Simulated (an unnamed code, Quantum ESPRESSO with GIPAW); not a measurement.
# NaOH: NMR parameters from first principles, part 2 of 2

Aim: the magnetic shielding tensor of every site in NaOH and the field gradients at its nuclei.

Quantum ESPRESSO with GIPAW; PBEsol.

So far. Step 3 (GIPAW: job nmr): An axis of order three or more runs through Na, O and H, so two principal values coincide and the skew is ±1. In this run the largest span is that of O (site symmetry 3m), with principal values 246.3, 246.3 and 282.9 ppm. On O the most shielded direction lies along its short bond to H: a field along the bond can't mix the bonding orbital with those across it, so the paramagnetic term is smallest there. On H the most shielded direction lies along its short bond to O.

**4. Field gradients**

Level of this step: DFT, PBEsol, plane-wave PAW, default files, scalar-relativistic, field gradients (unnamed code).

23Na, 2H and 17O have a quadrupole moment, which couples to the field gradient and broadens the lines. The gradient is a property of the ground-state density and needs no response; it is taken from a second code that counts the whole PAW charge. C_Q = eQV_zz/h, with Q = 0.104 barn for 23Na, 0.00285783 barn for 2H, -0.02558 barn for 17O.

This step: DFT, PBEsol, plane-wave PAW, default files (PAW set soft_2), scalar-relativistic, field gradients (unnamed code), on the same atoms.

File input.yaml:

```yaml
crystal:
  lattice:
    - [1.9056533842, 1.1002294943, 2.5405123348]
    - [-1.9056533842, 1.1002294943, 2.5405123348]
    - [0.0, -2.2004589887, 2.5405123348]
  atoms:
    - { symbol: Na, position: [0.0273298211, 0.0273298211, 0.0273298211] }
    - { symbol: O, position: [0.4789287871, 0.4789287871, 0.4789287871] }
    - { symbol: H, position: [0.6069463918, 0.6069463918, 0.6069463918] }
kpoints:
  mp_grid: { grid: [7, 7, 7] }
scf:
  occupations: { method: fixed }
hamiltonian:
  xc: pbesol
  pseudopotentials: { kind: paw, frozen_core: stored }
output:
  forces: false
  stress: false
  efg:
    quadrupole_moments_barn: { Na: 0.104, O: -0.02558, H: 0.00285783 }
  write_density: true
  write_potential: true
  elf: true
  volumetric_format: npy
```

Command:

```
$ dft run input.yaml --threads 4 --pin off --max-ram 8192MiB --backend cpu --events-out ev --progress --plain --runs-dir out
```

What it wrote:

```text
[... set-up, SCF cycles and energies left out ...]
--- PAW observables at the nuclei: V_zz in 10²¹ V/m², potentials from the cell's mean, atoms counted from 1 ---
  atom   1  Na V_zz =    +0.789787   η = 0.0000   by run symmetry: allowed   C_q = +1.9861 MHz
  atom   2  O  V_zz =   +13.882405   η = 0.0000   by run symmetry: allowed   C_q = -8.5866 MHz
  atom   3  H  V_zz =    +4.311496   η = 0.0000   by run symmetry: allowed   C_q = +0.2979 MHz
--- Band table (eV; the first three rows and the last of 44) ---
  k-point 0: bands = ["-47.1787", "-19.2452", "-19.2420", "-19.2420", "-15.3601", "-1.6330", "1.6635", "1.6635", "4.8540", "14.7318", "14.7318", "14.9715"]
  k-point 1: bands = ["-47.1779", "-19.2687", "-19.2456", "-19.2418", "-15.2967", "-1.7615", "1.2526", "1.6472", "5.5200", "13.3313", "14.9230", "15.6381"]
  k-point 2: bands = ["-47.1761", "-19.3242", "-19.2488", "-19.2413", "-15.1538", "-2.0854", "0.6858", "1.6111", "6.7769", "11.8365", "15.2370", "16.0261"]
  k-point 43: bands = ["-47.1701", "-19.3538", "-19.2682", "-19.2621", "-14.8642", "-3.3196", "1.0070", "1.1384", "9.1374", "11.3969", "13.8566", "14.9701"]

[the lines on potentials at the nuclei are left out]
```

Elapsed: 1.2 s, on 4 threads of Arm Neoverse V1, shared host; peak memory 0.28 GiB; 2.6 s of CPU time.

Among nuclei of half-integer spin the second-order effect is largest for 17O on O (spin 5/2, C_Q -8.59 MHz): at 9.4 T it moves the centre of gravity of the MAS line by -150 ppm from δ_iso, and by a quarter of that at twice the field, by δ_Q = −(3/40)(C_Q/ν0)²(1 + η²/3)[I(I+1) − 3/4]/[I²(2I−1)²] × 10⁶ ppm with ν0 = 54.3 MHz.

**5. From shieldings to shifts**

Spectra are read against a reference compound, and shifts rise as shieldings fall. A slope other than one corrects for the functional's tendency to overstate or understate differences of shielding. For ¹H and ⁷Li, with little paramagnetic shielding, slope and scatter come mostly from geometry, vibration and the shape term.

To turn shieldings into shifts, lines fitted to measured solids are used. 23Na: δ = (539.3 − σ), zero at aqueous Na+, fitted to 4 measured values, from Na2Si2O5, NaCl, NaF and NaI, with a scatter of 2.1 ppm r.m.s., on σ without the shape term; 1H: δ = (29.97 − σ) / 1.233, zero at TMS, fitted to 10 measured values, from Ca(BH4)2, Ca(OH)2, CsH2PO4, LiBH4, LiH, MgH2, NaH and NH4H2PO4, with a scatter of 0.56 ppm r.m.s. (this compound left out), with σ taken with the shape term of a sphere (7.2 ppm here). Kinds of site that fitted badly were split off after the misses were seen, so the scatter is that of the points kept.

Covalently bonded atoms count as neighbours within 1.18 times the sum of their radii. Otherwise a cation's neighbours lie within 1.2 times its shortest bond (1.3 for large cations, each anion's radius taken off where they differ), and an anion's are the cations that count it.

| site | atom no. | atoms in cell | surroundings | bonds (Å) | δ_iso (ppm) | C_Q (MHz) | η_Q |
| --- | --- | --- | --- | --- | --- | --- | --- |
| Na | 1 | 1 | NaO6 | 2.38 to 2.74 | 18.5 | 1.99 | 0.00 |
| O | 2 | 1 | hydroxyl; 7 neighbours | 0.98 to 2.74 | - | -8.59 | 0.00 |
| H | 3 | 1 | bound to O | 0.976 | -1.82 | 0.298 | 0.00 |

Simulated spectrum: 23Na fast MAS, 9.4 T (105.9 MHz), central transition to second order, lines broadened by 0.8 ppm; rigid lattice, with dipolar and J couplings and satellite transitions left out.

δ (ppm), intensity and a bar:
```
     19.3       0.00 
     18.5       0.00 
     17.6       0.01 
     16.8       0.02 #
     16.0       0.09 ###
     15.2       0.96 #############################
     15.1       1.00 ##############################
     14.4       0.67 ####################
     13.6       0.50 ###############
     12.8       0.43 #############
     12.0       0.39 ############
     11.2       0.36 ###########
     10.4       0.35 ##########
      9.5       0.34 ##########
      8.7       0.35 ##########
      7.9       0.36 ###########
      7.1       0.39 ############
      6.3       0.45 #############
      5.5       0.61 ##################
      5.0       0.77 #######################
      4.7       0.61 ##################
      3.9       0.10 ###
      3.1       0.07 ##
      2.3       0.06 ##
      1.4       0.06 ##
      0.6       0.05 ##
     -0.2       0.05 ##
     -1.0       0.05 #
     -1.8       0.05 #
     -2.6       0.05 #
     -3.4       0.03 #
     -4.3       0.00 
     -5.0       0.00 
     -5.8       0.00 
     -6.7       0.00 
     -7.4       0.00
```

Most prominent maxima (ppm: height): 15.1: 1.00, 5.0: 0.77.

Simulated spectrum, 1H MAS at 25 kHz, 18.8 T (800.5 MHz), lines broadened by 0.5 ppm; rigid lattice, with dipolar and J couplings left out: a single narrow line at -1.82 ppm.

**6. Result**

Each row names what was changed: another mesh tests the sampling of the zone; another functional shows how far the paramagnetic term hangs on the exchange-correlation form.

Changes of σ_iso (ppm) against the run above (PBEsol, cutoffs 75 and 450 Ry, mesh 7×7×7).

| run | f-sum miss | Na | O | H |
| --- | --- | --- | --- | --- |
| mesh 9×9×9 | 0.0019 | +0.0 | +0.4 | +0.00 |
| LDA | 0.0021 | -7.4 | -6.8 | -0.66 |
| Wu-Cohen | 0.0021 | +2.3 | +0.4 | +0.11 |
| mesh 5×5×5 (coarse on purpose) | 0.0069 | -0.6 | -5.3 | -0.03 |

The largest move is -7.4 ppm, on Na, from LDA.

**7. Outcome**

| Quantity | Value |
| --- | --- |
| 23Na shift | 18.5 ppm |
| 23Na size of C_Q | 1.99 MHz |
| 1H shift | -1.82 ppm |
| 2H size of C_Q | 0.298 MHz |
| 17O shielding without shape term | 258.5 ppm |
| 17O size of C_Q | 8.59 MHz |

**Reading.** 23Na has one site (NaO6), with isotropic shift 18.5 ppm and C_Q 1.99 MHz. 1H has one site (bound to O), with isotropic shift -1.82 ppm. Going to mesh 9×9×9 changes no isotropic shielding by more than 0.39 ppm, so the main run is converged in that respect. A higher cutoff was not carried through on these files. The run with mesh 5×5×5 is off by 0.59 ppm on Na, and by 5.3 ppm at most. The largest change with the functional is 7.4 ppm in absolute shielding; part of that drops out once each functional has its own reference line. Hydrogen's values are less sure: spans of ¹H carry errors of some ppm on PAW files, the bulk susceptibility matters on its narrow scale, and it is treated as a fixed classical nucleus at 0 K. In PBE checks against another PAW code, field gradients made this way came out (cores as stored) 4 to 9 % larger on O (three silicas and corundum) and 6 % smaller on Al (corundum alone). This build of gipaw.x prints that it is not audited and that its numbers are no references by themselves. It also reports spline_ps as false although the input sets it; why was not traced. The field gradients use PAW files made for PBE. The sphere term behind these shifts is unreliable in hexagonal and trigonal cells, by up to a few ppm. 1 further run of this session failed or came with warnings and is not shown (1 ended with a warning from the program).

[Banner, clock, file and message-heading lines were taken out of the pw.x and gipaw.x logs.]

[Logs are printed without paths, hosts, clocks, repeated set-up lines and the standing remarks that a program may print on its own settings, such as how far it seeks lower states.]

[Hosts, paths, dates, database ids (printed as entryN), source tags and the programs' standing remarks are cut or masked in the printed files.]

[Where no reference line passes its bar on scatter, no shift is given, so a measured shift of this compound may stand uncompared.]

[This study's Quantum ESPRESSO runs used a patched development version (8.0dev).]
